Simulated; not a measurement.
# PrSn3: parallel and opposed starts, part 2 of 2

Does PrSn3 prefer parallel or opposed moments?

Plane-wave spin-polarised DFT; first run at PBE with U = 6 eV on Pr f; each input names its own settings.

So far, largest site moment (μB): step 2 (run 1 (ferro +)) 2.59; step 3 (order 2, typed as antiferro q=(0,1/2,1/2) +−) 2.61.

In doubt: a part-filled 4f shell, where there is one, can sit in one of many states (steps 4, 5), so energies may not be the lowest and differences between runs may mislead; couplings from runs with rigid moments are approximate, which bears on exchange couplings and what follows from them; derivatives with an open 4f shell can jump between states (in some of the runs), which bears on exchange couplings and what follows from them.

## Step 4: Run 3 (antiferro q=(0,0,1/2) +−)

Level of this step: PBE with U = 6 eV on Pr f; plane-wave spin-polarised DFT, collinear, default PAW files, self-consistent single point.

The density is converged from the given moments; the state reached depends on that start.

The cell is doubled to 8 atoms to hold this order.

This run holds the same structure in another cell (b 9.432 → 4.716 Å, c 6.669 → 9.432 Å, α 45.0 → 90.0°).

input.yaml reads:

```yaml
crystal:
  lattice:
    - [4.716, 0.0, 0.0]
    - [0.0, 4.716, 0.0]
    - [0.0, 0.0, 9.432]
  atoms:
    - { symbol: Pr, position: [0.0, 0.0, 0.0], spin: 2.0 }
    - { symbol: Pr, position: [0.0, 0.0, 0.5], spin: -2.0 }
    - { symbol: Sn, position: [0.0, 0.5, 0.25] }
    - { symbol: Sn, position: [0.0, 0.5, 0.75] }
    - { symbol: Sn, position: [0.5, 0.0, 0.25] }
    - { symbol: Sn, position: [0.5, 0.0, 0.75] }
    - { symbol: Sn, position: [0.5, 0.5, 0.0] }
    - { symbol: Sn, position: [0.5, 0.5, 0.5] }
magnetization:
  spin_polarized: true
kpoints:
  mp_grid: { grid: [8, 8, 4] }
hamiltonian:
  xc: pbe
  hubbard: { sites: [{ species: Pr, l: f, u_eff: 6.0 }] }
scf:
  occupations: { method: fermi_dirac, width: 0.15 }
  lower_state_search: "off"
checkpoint:
  write: ground.run
  compress: false
  write_wavefunctions: false
  write_every: 100000
```

Run with:

```console
> dft run input.yaml --threads 2 --pin off --max-ram 5120MiB --backend cpu --events-out ev --progress --plain --runs-dir out
```

Numbers of over 12 decimals in the logs are rounded to 6 here.

The program printed:

```text
[...]
Crystal: 8 atoms, lattice volume = 209.774 Å³
Basis set: ecut = 420 eV, 4143 PW (Γ)
Bands: 69, of which v1, the nominal top of the filled ones, is band 55 counted from 1 (54 counted from 0)
Symmetry: 16 space group operations
[...]
k-points: 45 of 256
[...]
Starting moments: Σ|m| = 4 μB on 2 of 8 sites
[...]
k-point 1 ↑: bands = [... 51 lower, 11.6139, 11.7456, 12.2417, 13.0177, 13.0177, 13.6128, 13.9344, 13.9344, ... 13 higher]
  k-point 2 ↑: bands = [... 51 lower, 11.6011, 11.6011, 12.0185, 12.7997, 13.0542, 13.0542, 13.5774, 13.5774, ... 13 higher]
  k-point 44 ↓: bands = [... 51 lower, 10.3901, 11.6519, 11.9181, 11.9181, 15.2852, 15.2852, 15.4730, 15.5183, ... 13 higher]
Occupation matrices written to <dir>
[key lines of the parts left out:]
SCF converged after 31 iterations (28 of them on 69 bands)
Magnetization: 0.0000 μB (55.0000 up, 55.0000 down)
Free energy (F): -50015.878113 eV
Fermi energy:    12.621259 eV
```

The job ended after 76 s (2 threads of Arm Neoverse V2, shared host; peak memory 1.3 GiB; 2.5 min of CPU time).

Site moment by atom:

```tsv
atom	site moment (μB)
Pr1	2.62
Pr2	-2.62
Sn3	0.00
Sn4	0.00
Sn5	0.00
Sn6	0.00
Sn7	0.01
Sn8	-0.01
```

The run ends antiferromagnetic, with moments up to 2.62 μB, 4.83 meV an atom below the first run in free energy.

## Step 5: Start 4: antiferro q=(1/2,1/2,1/2) +−

The cell is doubled to 8 atoms to hold this order.

This run holds the same structure in another cell (a 4.716 → 9.432 Å, b 4.716 → 6.669 Å, c 9.432 → 6.669 Å, α 90.0 → 60.0°, β 90.0 → 45.0°, γ 90.0 → 45.0°).

input.yaml, the sections that differ from step 4:

```yaml
crystal:
  lattice:
    - [9.432, 0.0, 0.0]
    - [4.716, 4.716, 0.0]
    - [4.716, 0.0, 4.716]
  atoms:
    - { symbol: Pr, position: [0.0, 0.0, 0.0], spin: 2.0 }
    - { symbol: Pr, position: [0.5, 0.0, 0.0], spin: -2.0 }
    - { symbol: Sn, position: [0.5, 0.5, 0.5] }
    - { symbol: Sn, position: [0.0, 0.5, 0.5] }
    - { symbol: Sn, position: [0.0, 0.0, 0.5] }
    - { symbol: Sn, position: [0.5, 0.0, 0.5] }
    - { symbol: Sn, position: [0.0, 0.5, 0.0] }
    - { symbol: Sn, position: [0.5, 0.5, 0.0] }
kpoints:
  mp_grid: { grid: [4, 8, 8] }
# magnetization, hamiltonian, scf, checkpoint: as in step 4
```

The program printed:

```text
[...]
Crystal: 8 atoms, lattice volume = 209.774 Å³
Basis set: ecut = 420 eV, 4111 PW (Γ)
Bands: 69, of which v1, the nominal top of the filled ones, is band 55 counted from 1 (54 counted from 0)
Symmetry: 48 space group operations
[...]
k-points: 19 of 256
[...]
Starting moments: Σ|m| = 4 μB on 2 of 8 sites
[...]
k-point 1 ↑: bands = [... 51 lower, 11.6524, 11.6745, 11.6745, 13.5963, 13.8752, 13.8752, 14.7527, 15.1650, ... 13 higher]
  k-point 2 ↑: bands = [... 51 lower, 11.4845, 11.6657, 11.6657, 12.5885, 13.3293, 13.3293, 14.8284, 15.3344, ... 13 higher]
  k-point 18 ↓: bands = [... 51 lower, 11.9714, 11.9714, 12.2352, 12.3117, 13.1729, 13.1729, 13.3865, 13.3865, ... 13 higher]
Occupation matrices written to <dir>
[key lines of the parts left out:]
SCF converged after 22 iterations (19 of them on 69 bands)
Magnetization: 0.0000 μB (55.0000 up, 55.0000 down)
Free energy (F): -50015.826270 eV
Fermi energy:    12.643785 eV
```

The job ended after 33 s (2 threads; peak memory 0.91 GiB).

The run ends antiferromagnetic, with moments up to 2.60 μB, 1.65 meV an atom above the first run in free energy.

## Step 6: The states side by side

Lowest of the starts tried; no proof of the ground state. Ranking, by row:

```tsv
typed order	final state	order kept	energy over the lowest (meV an atom)	energy (meV a magnetic atom)	largest moment (μB)	net moment (μB a cell)	atoms
antiferro q=(0,0,1/2) +-	antiferromagnetic	yes	0	0	2.619	0	8
antiferro q=(0,1/2,1/2) +-	antiferromagnetic	yes	1.781	7.124	2.61	0	8
ferro +	ferromagnetic	yes	4.829	19.32	2.588	2.705	4
antiferro q=(1/2,1/2,1/2) +-	antiferromagnetic	yes	6.48	25.92	2.598	0	8
```

## Step 7: Against a Heisenberg model

Couplings from a run on the lowest state (rigid moments), the nearest shells, then any above a tenth of the largest J:

```tsv
pair	distance (Å)	mean J (meV)	range within the shell (meV)
Pr–Pr	4.72	0.866	0.056
Pr–Pr	6.67	-0.908	0.24
Pr–Pr	8.17	-0.131	0
Pr–Pr	9.43	-0.103	0.055
```

With E = −Σ J e·e over ordered pairs, summed pair by pair out to 10.55 Å, the orders cost (meV a magnetic atom):

```tsv
typed order	self-consistent	from the couplings
antiferro q=(0,0,1/2) +-	0.0	0.0
antiferro q=(0,1/2,1/2) +-	7.1	7.1
ferro +	19.3	15.1
antiferro q=(1/2,1/2,1/2) +-	25.9	21.9
```

## Step 8: Summary of results

```
lowest state found                : antiferromagnetic (typed antiferro q=(0,0,1/2) +−)
largest site moment in that state : 2.62 μB
net moment a cell in that state   : 0 μB
next state                        : antiferromagnetic, 7.12 meV a magnetic atom higher
```

What this shows: Of the runs that finished, the antiferromagnetic state from the start «antiferro q=(0,0,1/2) +−» lies lowest, with moments up to 2.62 μB, 7.1 meV a magnetic atom below the next, another antiferromagnetic state. The moments on Pr change by no more than 2 % between the orders, so they keep their size. The couplings rank the orders as the self-consistent runs do; the largest miss is 4.21 meV, on an order at 19.3 meV. These are free energies at a smearing of 0.15 eV; extrapolated to zero width the step to the next state is 8.41 meV a magnetic atom.

Caveats: Only free energies at a smearing of 0.15 eV are compared; with states at the Fermi level the differences shift at zero width. Only 4 distinct collinear end states were compared; further patterns, canted and longer-period orders are not in the ranking. The cell is a database entry; whether it is the phase that this substance takes at low temperature was not checked, so the results belong to this structure alone. The program's own search for lower states was off in the run that this rests on. Open f shells have many stationary orbital fillings and no spin–orbit coupling acts here, so the state need not be the lowest and spin-only moments miss the orbital part.

[Logs and program files are shortened in this print: banners, set-up blocks, solver, clock and traceback lines can be left out without a mark of their own.]

[Logs are printed without paths, hosts, clocks, repeated set-up lines and the standing remarks that a program may print on its own settings, such as how far it seeks lower states.]

[Hosts, paths, dates, database ids (printed as entryN), source tags and the programs' standing remarks are cut or masked in the printed files.]

[Where a cell is said to come from a database of computed structures, the database is the Materials Project.]
